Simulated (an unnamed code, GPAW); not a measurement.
# Optical response of a layer of BeI2 (model structure), part 2 of 2

Wanted: the polarisability per area and the absorbance of a BeI2 (model structure) sheet. The cell was made here by substitution or stacking, whether or not such a phase is known. The cell is first relaxed with the unnamed code.

GPAW 26.7.0; DFT, PBE, plane-wave PAW (GPAW data sets), scalar-relativistic, RPA, optical limit.

So far: Starting point; Relaxation.

### 3. Ground state

First the ground state: is it a metal or has it a gap?

This step: DFT, PBE, plane-wave PAW (GPAW data sets), scalar-relativistic, ground state (GPAW 26.7.0).

The cell differs from the one that the last finished run ended in (c 30.015 → 19.440 Å).

File gs.py:

```python
from ase import Atoms
from ase.dft.bandgap import bandgap
from gpaw import GPAW, PW, FermiDirac

atoms = Atoms(['I', 'I', 'Be'],
              cell=[[3.848810172326, -0.000000000029, 0.000000000000],
                    [-1.924405086138, 3.333167383592, 0.000000000000],
                    [0.000000000000, 0.000000000000, 19.440000000000]],
              scaled_positions=[[0.000000000000, 0.000000000000, 0.577837010400],
                                [0.666666666667, 0.333333333333, 0.422162989600],
                                [0.333333333333, 0.666666666667, 0.500000000000]],
              pbc=[True, True, False])
atoms.calc = GPAW(mode=PW(450), xc='PBE', kpts={'size': (7, 7, 1), 'gamma': True},
                  occupations=FermiDirac(0.05), maxiter=150, txt='gs.txt')
print('energy (eV)', atoms.get_potential_energy())
print('Fermi level (eV)', atoms.calc.get_fermi_level())
print('valence electrons', atoms.calc.get_number_of_electrons())
print('gap (eV)', bandgap(atoms.calc, output=None)[0])
print('direct gap (eV)', bandgap(atoms.calc, direct=True, output=None)[0])
atoms.calc.write('gs.gpw')
```

Launch:

```sh
> OMP_NUM_THREADS=1 python gs.py
```

Numbers of over 12 decimals in the logs are rounded to 6 here.

What it wrote:

```text
__  _  _
 | _ |_)|_||  |
 |__||  | ||/\| - 26.7.0

Versions:
  Python: 3.12.14
  ASE:    3.29.0
  Numpy:  2.5.5
  Scipy:  1.18.1
  Libxc:  7.0.0

Input parameters:
  mode=PW(ecut=450.000000),
  kpts=MonkhorstPack(size=(7, 7, 1), gamma=True),
  maxiter=150,
  occupations=Occupations(name='fermi-dirac', width=0.05, fixmagmom=False),
  xc=XC(name='PBE')

Diagonalizing LCAO Hamiltonian
Converting LCAO to pw mode

       I
         Be

             I

Atoms  # Å, Bohr magnetons
|   | symbol |        x |        y |         z |    initial magnetic moments |
| 0 |      I | 0.000000 | 0.000000 | 11.233151 | ( 0.0000,  0.0000,  0.0000) |
| 1 |      I | 1.924405 | 1.111056 |  8.206849 | ( 0.0000,  0.0000,  0.0000) |
| 2 |     Be | 0.000000 | 2.222112 |  9.720000 | ( 0.0000,  0.0000,  0.0000) |

Unit cell  # Å
| periodic |         x |         y |         z |   lengths |     angles |
|      yes |  3.848810 | -0.000000 |  0.000000 |  3.848810 |  90.000000 |
|      yes | -1.924405 |  3.333167 |  0.000000 |  3.848810 |  90.000000 |
|       no |  0.000000 |  0.000000 | 19.440000 | 19.440000 | 120.000000 |

Number of symmetries: 6
Symmetry operations  # r_c * U_cc + t_c -> r_c
|   | kind |            matrix            |
| 0 |  σ   |  1, 1, 0,  0,-1, 0,  0, 0, 1 |
| 1 |  E   |  1, 0, 0,  0, 1, 0,  0, 0, 1 |
| 2 |  C3  |  0, 1, 0, -1,-1, 0,  0, 0, 1 |
| 3 |  σ   |  0,-1, 0, -1, 0, 0,  0, 0, 1 |
| 4 |  σ   | -1, 0, 0,  1, 1, 0,  0, 0, 1 |
| 5 |  C3  | -1,-1, 0,  1, 0, 0,  0, 0, 1 |

BZ-sampling:
  Number of BZ points: 49
  Number of IBZ points: 8

  Monkhorst-Pack size: [7, 7, 1]
  Monkhorst-Pack shift: [0, 0, 0]

K-points  # in reciprocal-cell coordinates
|   |                                coordinates |     weight |
| 0 | (  0.00000000,   0.00000000,   0.00000000) | 0.02040816 |
| 1 | (  0.14285714,   0.00000000,   0.00000000) | 0.12244898 |
| 2 | (  0.28571429,  -0.14285714,   0.00000000) | 0.12244898 |
| 3 | (  0.28571429,   0.00000000,   0.00000000) | 0.12244898 |
| 4 | (  0.42857143,  -0.14285714,   0.00000000) | 0.24489796 |
| 5 | (  0.42857143,   0.00000000,   0.00000000) | 0.12244898 |
| 6 | (  0.42857143,   0.28571429,   0.00000000) | 0.12244898 |
| 7 | (  0.42857143,   0.42857143,   0.00000000) | 0.12244898 |

Plane wave coefficients: 5467
Cutoff: 450.000000 eV

Spin-components: 1 (collinear spins)
Bands:           12
Projectors:      13
Spin-degeneracy: 2
Datatype:        complex128

Parallelization:
  kpt:    1
  domain: 1
  band:   1

Density:
  Valence electrons: 16.0
  Components: 1
  Grid points: [20 20 96]
  Charge: 0.0  # |e|

Potential:
  Grid points: [20 20 96]

species:
  I:
    name:    Iodine
    id:
    Z:       53.0
    valence: 7
    core:    46
    charge:  0.0  # [|e|]
    compensation charges:
      type: gauss
      rc: 0.37  # [Å]
      lmax: 2
    cutoffs:
      filter: 2.06  # [Å]
      core: 2.90  # [Å]
    projectors
    | kind |    occ | energy [eV] | rcut [Å] |
    |   5s |  2.000 |     -17.382 |    1.164 |
    |   5p |  5.000 |      -7.088 |    1.164 |
    |    s |        |       9.829 |    1.164 |
    |    p |        |      20.123 |    1.164 |
    |    d |        |       0.000 |    1.164 |

    Using partial waves for I as LCAO basis

  Be:
    name:    Beryllium
    id:
    Z:       4.0
    valence: 2
    core:    2
    charge:  0.0  # [|e|]
    compensation charges:
      type: gauss
      rc: 0.25  # [Å]
      lmax: 2
    cutoffs:
      filter: 1.42  # [Å]
      core: 1.77  # [Å]
    projectors
    | kind |    occ | energy [eV] | rcut [Å] |
    |   2s |  2.000 |      -5.610 |    0.794 |
    |   2p |  0.000 |      -2.018 |    0.794 |
    |    s |        |      21.602 |    0.794 |

    Using partial waves for Be as LCAO basis

Reference energy: -387479.776306  # eV

eigensolver:
  PPCG
  Converge bands: occupied
  niter=2

density mixing:
  MSR1-Mixer
  Pratt-step length: 0.05
  Maximum mixing coefficient: 0.75
  Old densities: 10
  SVD Regularization: 0.005
  Good broyden scale: 1.0
  Trust region scale: 1.0
  Backstep threshold: 4.0
  History deletion threshold: 6.0
  Fourier metric: weight=20.0, sigma=0.015

occupation numbers:
  Fermi-Dirac:
    width: 0.0500  # eV

poisson solver:
  ecut: 3600.000000  # eV

xc functional:
  name: PBE with 2 nearest neighbor stencil

convergence criteria:
- Maximum [total energy] change in last 3 cyles: 0.0005 eV / valence electron
- Maximum integral of absolute [dens]ity change: 0.0001 electrons / valence electron
- Maximum integral of absolute [eigenst]ate change: 4e-08 eV^2 / valence electron
maximum number of iterations: 150

SCF iterations
|iter     |      energy | eigst |  dens |
|iter:   1||   -7.580765 | -0.75 |       |
|iter:   2||   -7.584596 | -2.44 | -1.32 |
|iter:   3||   -7.586063c| -3.03 | -1.35 |
|iter:   4||   -7.587663c| -3.43 | -1.84 |
|iter:   5||   -7.586532c| -4.19 | -2.32 |
|iter:   6||   -7.586619c| -5.14 | -2.64 |
|iter:   7||   -7.586624c| -6.35 | -3.38 |
|iter:   8||   -7.586624c| -7.30 | -4.09c|
|iter:   9||   -7.586624c| -7.64c| -4.62c|

Converged in 9 steps
Energy contributions relative to reference atoms: (reference = -387479.776306)

Energy contributions:
  Kinetic:          12.142485
  Coulomb:         -10.711581
  Zero:             -0.048274
  External:          0.000000
  Xc:               -8.969253
  Entropy:          -0.000000
  Spinorbit:         0.000000
  ----------------------------
  Free energy:      -7.586624
  Extrapolated:     -7.586624

dipole moment: (-7.707883, -17.318655, 0.000225)  # |e|*Ang

Fermi level: -1.133
Eigenvalues  # (at kpt = [0.000, 0.000, 0.000])
| band index |      eig [eV] | occ [0-2] |
|          0 |       -15.577 |     2.000 |
|          1 |       -14.637 |     2.000 |
|          2 |        -6.622 |     2.000 |
|          3 |        -3.639 |     2.000 |
|          4 |        -2.774 |     2.000 |
|          5 |        -2.774 |     2.000 |
|          6 |        -2.752 |     2.000 |
|          7 |        -2.752 |     2.000 |
|          8 |         1.397 |     0.000 |
|          9 |         1.537 |     0.000 |
|         10 |         2.175 |     0.000 |
|         11 |         2.175 |     0.000 |

Gap: 2.610 eV
Transition (v -> c):
  (s=0, k=1, n=7, [0.14, 0.00, 0.00]) -> (s=0, k=5, n=8, [0.43, 0.00, 0.00])
Direct/indirect transitions are different
Direct gap: 3.047 eV
Transition at: (s=0, k=5, n=7, [0.43, 0.00, 0.00])
vacuum-level: 3.288  # V

--- standard output ---
energy (eV) -7.586624
Fermi level (eV) -1.132592
valence electrons 16.0
gap (eV) 2.609640
direct gap (eV) 3.046854
```

Hardware: 1 thread of AMD EPYC 9R45, shared host.

This step gave:

```
energy                 : -7.587 eV
Fermi energy           : -1.133 eV
gap on the k-mesh      : 2.610 eV
direct gap on the mesh : 3.047 eV
electrons              : 16
```

There is a gap, 2.61 eV on this mesh (points off the mesh can give less), so no carriers' term is needed.

### 4. Bands for the response

At the fixed density, many empty bands are solved on the mesh of the response, since the spectrum sums over them.

This step: DFT, PBE, plane-wave PAW (GPAW data sets), scalar-relativistic, bands at fixed density (GPAW 26.7.0).

File nscf.py:

```python
from ase.dft.bandgap import bandgap
from gpaw import GPAW, FermiDirac

calc = GPAW('gs.gpw').fixed_density(kpts={'size': (16, 16, 1), 'gamma': True}, nbands=54, convergence={'bands': 48},
                                    occupations=FermiDirac(0.001), txt='nscf.txt')
print('gap (eV)', bandgap(calc, output=None)[0])
print('direct gap (eV)', bandgap(calc, direct=True, output=None)[0])
print('top band over the Fermi level (eV)', min(calc.get_eigenvalues(kpt=k)[47] for k in range(len(calc.get_ibz_k_points()))) - calc.get_fermi_level())
calc.write('full.gpw', mode='all')
```

Launch:

```sh
> OMP_NUM_THREADS=1 python nscf.py
```

What it wrote:

```text
Diagonalizing LCAO Hamiltonian
Converting LCAO to pw mode
convergence criteria:
- Maximum integral of absolute [eigenst]ate change: 4e-08 eV^2 / valence electron
maximum number of iterations: 150

SCF iterations
|iter     |      energy | eigst |  dens |
|iter:   1||             | +3.71 |       |
|iter:   2||             | +2.32 |       |
|iter:   3||             | +1.27 |       |
|iter:   4||             | +0.10 |       |
|iter:   5||             | -0.98 |       |
|iter:   6||             | -1.86 |       |
|iter:   7||             | -2.65 |       |
|iter:   8||             | -3.34 |       |
|iter:   9||             | -3.99 |       |
|iter:  10||             | -4.54 |       |
|iter:  11||             | -5.09 |       |
|iter:  12||             | -5.61 |       |
|iter:  13||             | -6.12 |       |
|iter:  14||             | -6.63 |       |
|iter:  15||             | -7.04 |       |
|iter:  16||             | -7.48c|       |
SCF steps: 16
  __  _  _
 | _ |_)|_||  |
 |__||  | ||/\| - 26.7.0

Versions:
  Python: 3.12.14
  ASE:    3.29.0
  Numpy:  2.5.5
  Scipy:  1.18.1
  Libxc:  7.0.0

Input parameters:
  mode=PW(ecut=450.000000),
  convergence={'bands': 48},
  gpts=array([20, 20, 96]),
  kpts=MonkhorstPack(size=(16, 16, 1), gamma=True),
  maxiter=150,
  nbands=54,
  occupations=Occupations(name='fermi-dirac', width=0.001, fixmagmom=False),
  parallel={},
  xc=XC(name='PBE')

--- standard output ---
gap (eV) 2.526957
direct gap (eV) 3.001745
top band over the Fermi level (eV) 17.205691
```

Read-outs, printed or worked out from the files:

| Property | Result |
| --- | --- |
| gap on the k-mesh | 2.527 eV |
| direct gap on the mesh | 3.002 eV |

### 5. Dielectric function, RPA

Local fields let the induced charge screen the field inside the cell, which as a rule lowers ε, most along directions where the density is uneven.

This step: DFT, PBE, plane-wave PAW (GPAW data sets), scalar-relativistic, RPA, optical limit (GPAW 26.7.0).

File df.py:

```python
from gpaw.response.df import DielectricFunction

df = DielectricFunction('full.gpw', frequencies={'type': 'nonlinear', 'domega0': 0.03, 'omega2': 8},
                        ecut=80,
                        eta=0.1,
                        nbands=48,
                        truncation='2D',
                        txt='df.txt')
for direction in ['x', 'z']:
    df.get_polarizability(xc='RPA', direction=direction, filename=f'df_{direction}.csv')
```

Launch:

```sh
> OMP_NUM_THREADS=1 python df.py
```

What it wrote:

```text
Using integrator: PointIntegrator
NonLinearFrequencyDescriptor(from 0.000 to 33.197 eV, 408 points)
Nonperiodic BCs:  [False False  True]
Using integrator: PointIntegrator
NonLinearFrequencyDescriptor(from 0.000 to 33.197 eV, 408 points)
Nonperiodic BCs:  [False False  True]

Calculating chi0 body with:
    Ground state adapter containing:
    Number of spins: 1
    Number of kpoints: 256
    Number of irreducible kpoints: 30
    Number of completely occupied states: 8
    Number of partially occupied states: 8

    Linear response parametrization:
    q_c: [0.0, 0.0, 0.0]
    Number of frequency points: 408
    Planewave cutoff: 80.0
    Number of bands: 48
    Number of planewaves: 395
    Broadening (eta): 0.1

Integrating chi0 body.

Symmetries of q_c:
    Direct symmetries (Uq -> q): 6
    Indirect symmetries (TUq -> q): 6
In total 12 allowed symmetries.

30 groups of equivalent kpoints. 88.28125% reduction.

Integral kind: spectral function

Calculating chi0 optical extensions with:
    Ground state adapter containing:
    Number of spins: 1
    Number of kpoints: 256
    Number of irreducible kpoints: 30
    Number of completely occupied states: 8
    Number of partially occupied states: 8

    Linear response parametrization:
    Number of frequency points: 408
    Planewave cutoff: 80.0
    Number of bands: 48
    Number of planewaves: 395
    Broadening (eta): 0.1
Integrating chi0 head and wings.

Symmetries of q_c:
    Direct symmetries (Uq -> q): 6
    Indirect symmetries (TUq -> q): 6
In total 12 allowed symmetries.

30 groups of equivalent kpoints. 88.28125% reduction.

Integral kind: spectral function wings
```

Numbers from this step:

- static polarisability along x: 2.413 Å
- strongest absorbance peak: 5.563 eV
- peak absorbance: 19.76 %

The absorbance of the free sheet, E ∥ x has structure finer than the step of the table below, so its rows give means over 0.5 eV, whole bins alone (the curve runs from 0 to 15.0 eV). Peaks (eV: height): 4.93: 18.5, 5.56: 19.8, 6.66: 17.1, 9.35: 9.17.

Values under the direct gap are tails of Lorentzian lines. Table of absorbance of the free sheet, E ∥ x by photon energy; means over each step:

| photon energy (eV) | absorbance of the free sheet, E ∥ x (%) |
| --- | --- |
| 0.5 | 0.00255 |
| 1.0 | 0.0102 |
| 1.5 | 0.0255 |
| 2.0 | 0.0539 |
| 2.5 | 0.114 |
| 3.0 | 0.409 |
| 3.5 | 1.42 |
| 4.0 | 3.16 |
| 4.5 | 8.44 |
| 5.0 | 15.8 |
| 5.5 | 17.0 |
| 6.0 | 13.1 |
| 6.5 | 14.6 |
| 7.0 | 13.4 |
| 7.5 | 12.0 |
| 8.0 | 8.97 |
| 8.5 | 7.23 |
| 9.0 | 8.74 |
| 9.5 | 7.91 |
| 10.0 | 6.61 |
| 10.5 | 7.14 |
| 11.0 | 7.52 |
| 11.5 | 6.09 |
| 12.0 | 5.51 |
| 12.5 | 6.02 |
| 13.0 | 4.96 |
| 13.5 | 4.65 |
| 14.0 | 4.16 |
| 14.5 | 3.68 |

The Im polarisability per area has structure finer than the step of the table below, so its rows give means over 0.5 eV, whole bins alone (the curve runs from 0 to 15.0 eV). Peaks (eV: height): E ∥ x 4.93: 7.35, 5.56: 7.06, 6.66: 4.92; E ∥ z 14.22: 0.416.

Values under the direct gap are tails of Lorentzian lines. Table of Im polarisability per area by photon energy; means over each step:

| photon energy (eV) | E ∥ x (Å) | E ∥ z (Å) |
| --- | --- | --- |
| 0.5 | 0.00738 | 1.8e-4 |
| 1.0 | 0.0157 | 3.6e-4 |
| 1.5 | 0.0263 | 5.5e-4 |
| 2.0 | 0.0420 | 7.6e-4 |
| 2.5 | 0.0713 | 1.0e-3 |
| 3.0 | 0.211 | 0.00129 |
| 3.5 | 0.645 | 0.00173 |
| 4.0 | 1.28 | 0.00255 |
| 4.5 | 3.24 | 0.00420 |
| 5.0 | 6.01 | 0.00991 |
| 5.5 | 5.92 | 0.0218 |
| 6.0 | 3.98 | 0.0460 |
| 6.5 | 4.16 | 0.0544 |
| 7.0 | 3.53 | 0.0678 |
| 7.5 | 2.88 | 0.0745 |
| 8.0 | 1.95 | 0.0966 |
| 8.5 | 1.44 | 0.121 |
| 9.0 | 1.68 | 0.161 |
| 9.5 | 1.43 | 0.149 |
| 10.0 | 1.11 | 0.164 |
| 10.5 | 1.15 | 0.178 |
| 11.0 | 1.17 | 0.158 |
| 11.5 | 0.888 | 0.171 |
| 12.0 | 0.765 | 0.214 |
| 12.5 | 0.806 | 0.239 |
| 13.0 | 0.632 | 0.306 |
| 13.5 | 0.568 | 0.370 |
| 14.0 | 0.489 | 0.400 |
| 14.5 | 0.414 | 0.342 |

Re polarisability per area against photon energy:

| photon energy (eV) | E ∥ x (Å) | E ∥ z (Å) |
| --- | --- | --- |
| 0.0 | 2.41 | 0.397 |
| 0.5 | 2.43 | 0.398 |
| 1.0 | 2.49 | 0.399 |
| 1.5 | 2.59 | 0.401 |
| 2.0 | 2.76 | 0.404 |
| 2.5 | 3.02 | 0.409 |
| 3.0 | 3.51 | 0.415 |
| 3.5 | 4.06 | 0.422 |
| 4.0 | 4.74 | 0.431 |
| 4.5 | 5.83 | 0.444 |
| 5.0 | 2.26 | 0.461 |
| 5.5 | 1.95 | 0.478 |
| 6.0 | -0.340 | 0.485 |
| 6.5 | 0.516 | 0.495 |
| 7.0 | -1.80 | 0.500 |
| 7.5 | -1.48 | 0.509 |
| 8.0 | -1.61 | 0.527 |
| 8.5 | -1.04 | 0.531 |
| 9.0 | -0.892 | 0.533 |
| 9.5 | -1.25 | 0.500 |
| 10.0 | -0.897 | 0.521 |
| 10.5 | -0.630 | 0.512 |
| 11.0 | -1.01 | 0.532 |
| 11.5 | -0.906 | 0.596 |
| 12.0 | -0.854 | 0.586 |
| 12.5 | -0.757 | 0.636 |
| 13.0 | -0.814 | 0.652 |
| 13.5 | -0.729 | 0.634 |
| 14.0 | -0.757 | 0.580 |
| 14.5 | -0.642 | 0.539 |

### 6. What came out

```json
{
 "static polarisability along x": "2.41 Å",
 "strongest absorbance peak": "5.56 eV",
 "peak absorbance": "19.8 %"
}
```

At this level (PBE, RPA) the BeI2 sheet has a static in-plane polarisability of 2.41 Å and absorbs 0.1 % of green light at normal incidence. In the base run the highest peak of the absorbance is 19.8 % of normally incident light, at 5.56 eV (E ∥ x, up to 15 eV). On the mesh the gap is 2.53 eV and the least direct gap 3.00 eV, so on this mesh the band edges lie at different points. Excitons and phonon-assisted transitions are missing; PBE gaps are as a rule too small, which pulls the onset down and the polarisability up. Spin-orbit coupling is left out although heavy atoms are present. The sum runs over mesh points, so small or evenly spaced maxima can still be ripples of the mesh. GPAW gives the polarisability directly, with the Coulomb interaction cut off across the sheet. The mesh misses the corner K of the hexagonal zone, so gaps read from it can be too wide where band edges lie there.

[Machine, clock and banner lines and Python warnings are left out of the logs.]

[Logs are printed without paths, hosts, clocks, repeated set-up lines and the standing remarks that a program may print on its own settings, such as how far it seeks lower states.]

[Hosts, paths, dates, database ids (printed as entryN), source tags and the programs' standing remarks are cut or masked in the printed files.]
